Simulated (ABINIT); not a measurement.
## AgBr (Fm-3m): bands and cutoff in G0W0 with ABINIT

Wanted: a converged G0W0 gap of AgBr (Fm-3m), or an estimate of the limit.

Program: ABINIT 10.8.3. Level of theory: LDA and many-body steps on it, plane waves. Results are calculated unless marked as measured.

This is a report of a sequence of runs, with most program output left out.

The database entry behind the starting cell differs from later determinations by our own check (about 0.6 % short of the room-temperature cell), so it need not match the best structure at ambient conditions.

## 1. Starting point

It takes space group Fm-3m (No. 225, cubic). Conventional cell: a = 5.740 Å, b = 5.740 Å, c = 5.740 Å, α = 90.00°, β = 90.00°, γ = 90.00°. Nearest to Ag lie 6 Br at 2.87 Å. Nearest to Br lie 6 Ag at 2.87 Å. Farther neighbours and most contacts between anions are not listed.

The cell and positions come from the Crystallography Open Database and are kept as given unless a step says otherwise.

## 2. Empty states on the mesh, 4×4×4 mesh, 162 bands

This step: ABINIT 10.8.3; DFT, LDA, plane waves, norm-conserving pseudopotentials.

The sums over transitions need many empty states on a uniform mesh; this step solves for them.

Contents of run.abi:

```
acell 3*1.0 Angstrom
rprim 
  -0.000000000000 2.870150000000 2.870150000000
  2.870150000000 0.000000000000 2.870150000000
  2.870150000000 2.870150000000 0.000000000000
ntypat 2
znucl 47 35
natom 2
typat 1 2
xred 
  0.000000000000 0.000000000000 0.000000000000
  0.500000000000 0.500000000000 0.500000000000
pp_dirpath "pseudos"
pseudos "Ag.upf, Br.upf"
ecut 39
ngkpt 4 4 4
nshiftk 1
shiftk 0 0 0
kptopt 1
chksymbreak 0
irdden 1
istwfk *1
nband 162
prtvol 0
optdriver 6
gwr_task "HDIAGO"
paral_kgb 0
occopt 1
indata_prefix "in"
outdata_prefix "out"
tmpdata_prefix "tmp"
```

On the command line:

```bash
$ OMP_NUM_THREADS=1 mpirun -n 4 abinit run.abi > log
```

Wall time 78 s (4 MPI ranks of Intel Xeon Platinum 8488C (Sapphire Rapids), shared host); peak memory 3.2 GiB; 5.2 min of CPU time.

Numbers from this step:

```yaml
gap: 0.3744 eV
k_of_the_valence_top: 0.5, 0, 0
k_of_the_conduction_bottom: 0, 0, 0
least_direct_gap: 2.306 eV
k_points_computed: 8
lowest_point_of_the_top_converged_band_above_the_valence_top: 110.2391 eV
```

On this mesh the gap is 0.374 eV.

The density comes from a self-consistent run that is not shown.

## 3. Screening, 4×4×4 mesh, 30 bands, screening to 76.2 eV

The RPA dielectric matrix is built and inverted for each q.

This step: RPA screening on LDA, plane waves, norm-conserving pseudopotentials.

run.abi, as its differences from that of step 2:

```diff
@@ -20,10 +20,11 @@
 chksymbreak 0
-irdden 1
 istwfk *1
-nband 162
-prtvol 0
-optdriver 6
-gwr_task "HDIAGO"
-paral_kgb 0
 occopt 1
+irdwfk 1
+optdriver 3
+nband 30
+ecuteps 2.8
+inclvkb 2
+awtr 1
+symchi 1
 indata_prefix "in"
```

It took 10 s on 4 MPI ranks; peak memory 0.56 GiB; 39 s of CPU time.

Numbers from this step:

```
ε∞ with local fields, on this mesh, along the program's q direction : 7.681
the same without local fields                                       : 8.160
plasma frequency                                                    : 27.53 eV
plane waves in the screening matrix                                 : 65
```

Local fields lower ε∞ by 6 %. On a Γ-centred mesh this coarse the value itself is usually too large, while a short band sum pulls it down.

## 4. 30 bands, 76.2 eV

The self-energy is evaluated for the states that the input lists, and the levels follow from it, in one-shot runs by the linearised quasiparticle equation.

This step: G0W0 on LDA, plane waves, norm-conserving pseudopotentials.

run.abi, as its differences from that of step 3:

```diff
@@ -23,8 +23,17 @@
 irdwfk 1
-optdriver 3
+optdriver 4
 nband 30
+gwcalctyp 0
+ecutsigx 39
+symsigma 1
+nkptgw 2
+kptgw 
+  0.5000000000 0.0000000000 0.0000000000
+  0.0000000000 0.0000000000 0.0000000000
+bdgw 
+  12 15
+  11 17
 ecuteps 2.8
-inclvkb 2
-awtr 1
-symchi 1
+irdscr 1
+ppmodel 1
 indata_prefix "in"
```

Elapsed: 5.1 s, on 4 MPI ranks; peak memory 0.55 GiB; 19 s of CPU time.

Numbers from this step:

* G0W0 gap on the points computed: 1.852 eV
* starting gap on the mesh: 0.3744 eV
* k of the valence top: 0.5, 0, 0
* k of the conduction bottom: 0, 0, 0
* Z at the valence top: 0.79
* Z at the conduction bottom: 0.823
* least direct G0W0 gap on the computed points: 3.699 eV

The gap on the mesh goes from 0.37 eV to 1.85 eV, a correction of +1.48 eV.

## 5. Screening, 4×4×4 mesh, 70 bands, screening to 141.5 eV

This step: RPA screening on LDA, plane waves, norm-conserving pseudopotentials.

run.abi, as its differences from that of step 4:

```diff
@@ -23,17 +23,8 @@
 irdwfk 1
-optdriver 4
-nband 30
-gwcalctyp 0
-ecutsigx 39
-symsigma 1
-nkptgw 2
-kptgw 
-  0.5000000000 0.0000000000 0.0000000000
-  0.0000000000 0.0000000000 0.0000000000
-bdgw 
-  12 15
-  11 17
-ecuteps 2.8
-irdscr 1
-ppmodel 1
+optdriver 3
+nband 70
+ecuteps 5.2
+inclvkb 2
+awtr 1
+symchi 1
 indata_prefix "in"
```

The job ended after 29 s (4 MPI ranks; peak memory 0.8 GiB; 1.9 min of CPU time).

Numbers from this step:

- ε∞ with local fields, on this mesh, along the program's q direction: 7.750
- the same without local fields: 8.299
- plasma frequency: 27.53 eV
- plane waves in the screening matrix: 169

## 6. 70 bands, 141.5 eV

This step: G0W0 on LDA, plane waves, norm-conserving pseudopotentials.

run.abi, as its differences from that of step 5:

```diff
@@ -23,8 +23,17 @@
 irdwfk 1
-optdriver 3
+optdriver 4
 nband 70
+gwcalctyp 0
+ecutsigx 39
+symsigma 1
+nkptgw 2
+kptgw 
+  0.5000000000 0.0000000000 0.0000000000
+  0.0000000000 0.0000000000 0.0000000000
+bdgw 
+  12 15
+  11 17
 ecuteps 5.2
-inclvkb 2
-awtr 1
-symchi 1
+irdscr 1
+ppmodel 1
 indata_prefix "in"
```

Elapsed: 8 s, on 4 MPI ranks; peak memory 0.78 GiB; 30 s of CPU time.

Numbers from this step:

```
G0W0 gap on the points computed              : 1.648 eV
starting gap on the mesh                     : 0.3744 eV
k of the valence top                         : 0.5, 0, 0
k of the conduction bottom                   : 0, 0, 0
Z at the valence top                         : 0.796
Z at the conduction bottom                   : 0.824
least direct G0W0 gap on the computed points : 3.686 eV
```

Against G0W0 in ABINIT (4×4×4 mesh, 30 bands, screening to 76.2 eV, Godby-Needs plasmon pole), the gap moves by −0.204 eV.

## 7. Screening, 4×4×4 mesh, 154 bands, screening to 217.7 eV

This step: RPA screening on LDA, plane waves, norm-conserving pseudopotentials.

run.abi, as its differences from that of step 6:

```diff
@@ -23,17 +23,8 @@
 irdwfk 1
-optdriver 4
-nband 70
-gwcalctyp 0
-ecutsigx 39
-symsigma 1
-nkptgw 2
-kptgw 
-  0.5000000000 0.0000000000 0.0000000000
-  0.0000000000 0.0000000000 0.0000000000
-bdgw 
-  12 15
-  11 17
-ecuteps 5.2
-irdscr 1
-ppmodel 1
+optdriver 3
+nband 154
+ecuteps 8
+inclvkb 2
+awtr 1
+symchi 1
 indata_prefix "in"
```

Elapsed: 73 s, on 4 MPI ranks; peak memory 1.3 GiB; 4.8 min of CPU time.

Numbers from this step:

| Item | Value |
| --- | --- |
| ε∞ with local fields, on this mesh, along the program's q direction | 7.739 |
| the same without local fields | 8.317 |
| plasma frequency | 27.53 eV |
| plane waves in the screening matrix | 331 |

## 8. 154 bands, 217.7 eV

This step: G0W0 on LDA, plane waves, norm-conserving pseudopotentials.

run.abi, as its differences from that of step 7:

```diff
@@ -23,8 +23,17 @@
 irdwfk 1
-optdriver 3
+optdriver 4
 nband 154
+gwcalctyp 0
+ecutsigx 39
+symsigma 1
+nkptgw 2
+kptgw 
+  0.5000000000 0.0000000000 0.0000000000
+  0.0000000000 0.0000000000 0.0000000000
+bdgw 
+  12 15
+  11 17
 ecuteps 8
-inclvkb 2
-awtr 1
-symchi 1
+irdscr 1
+ppmodel 1
 indata_prefix "in"
```

Elapsed: 29 s, on 4 MPI ranks; peak memory 1.3 GiB; 1.9 min of CPU time.

This step gave:

```
G0W0 gap on the points computed              : 1.744 eV
starting gap on the mesh                     : 0.3744 eV
k of the valence top                         : 0.5, 0, 0
k of the conduction bottom                   : 0, 0, 0
least direct G0W0 gap on the computed points : 3.806 eV
```

Against G0W0 in ABINIT (4×4×4 mesh, 70 bands, screening to 141.5 eV, Godby-Needs plasmon pole), the gap moves by +0.096 eV.

## 9. The runs together

Times are wall times on 4 MPI ranks of Intel Xeon Platinum 8488C (Sapphire Rapids), shared host, good to a factor of about two. A run's time includes the screening step that it read.

```csv
run,mesh,bands,screening cutoff (eV),DFT gap (eV),gap on the mesh (eV),direct (eV),ε∞ used,time
"30 bands, 76.2 eV",4×4×4,30,76.2,0.374,1.852,3.699,7.68,15 s
"70 bands, 141.5 eV",4×4×4,70,141.5,0.374,1.648,3.686,7.75,37 s
"154 bands, 217.7 eV",4×4×4,154,217.7,0.374,1.744,3.806,7.74,1.7 min
```

## 10. What came out

```yaml
30_bands_76p2_ev: 1.852 eV
70_bands_141p5_ev: 1.648 eV
154_bands_217p7_ev: 1.744 eV
known_limits: not at the basis limit; d shell near the gap, gap tends to lie low; no spin-orbit coupling; coarse k mesh
```

From the first rung to the last the gap moves by −0.11 eV for 6.7 times the time. The gap turns back along the series, so no limit is drawn from it. In the G0W0 runs levels were corrected at 2 k points alone, so a gap called «on the mesh» is the least over those, and an edge elsewhere would be missed. The 4×4×4 mesh is coarse for this cell, which bears on the long-range parts of exchange and screening. A d shell, filled or nearly so, lies near the gap. One-shot GW converges very slowly in bands there, not always from below, and on a semilocal start the gap tends to come out low; starts rich in exact exchange can overshoot instead. The many-body steps are scalar-relativistic: spin-orbit coupling is not in them.

[Paths, hosts, dates, memory and timing lines, banners, echoed tables and standing remarks are left out of the program output.]

[Logs are printed without paths, hosts, clocks, repeated set-up lines and the standing remarks that a program may print on its own settings, such as how far it seeks lower states.]

[Runs of the session that timed out or met a known fault of the program may be left out.]

[Hosts, paths, dates, database ids (printed as entryN), source tags and the programs' standing remarks are cut or masked in the printed files.]

[G0W0 gaps are taken among the corrected bands and points alone; a level outside them can change the order at an edge.]

[Where the unnamed code stands beside ABINIT at settings called matched, ABINIT's density can come from a denser mesh and the files from another edition; pairs whose starting gaps differed by over 0.03 eV were left out, so agreement reads better than it is.]
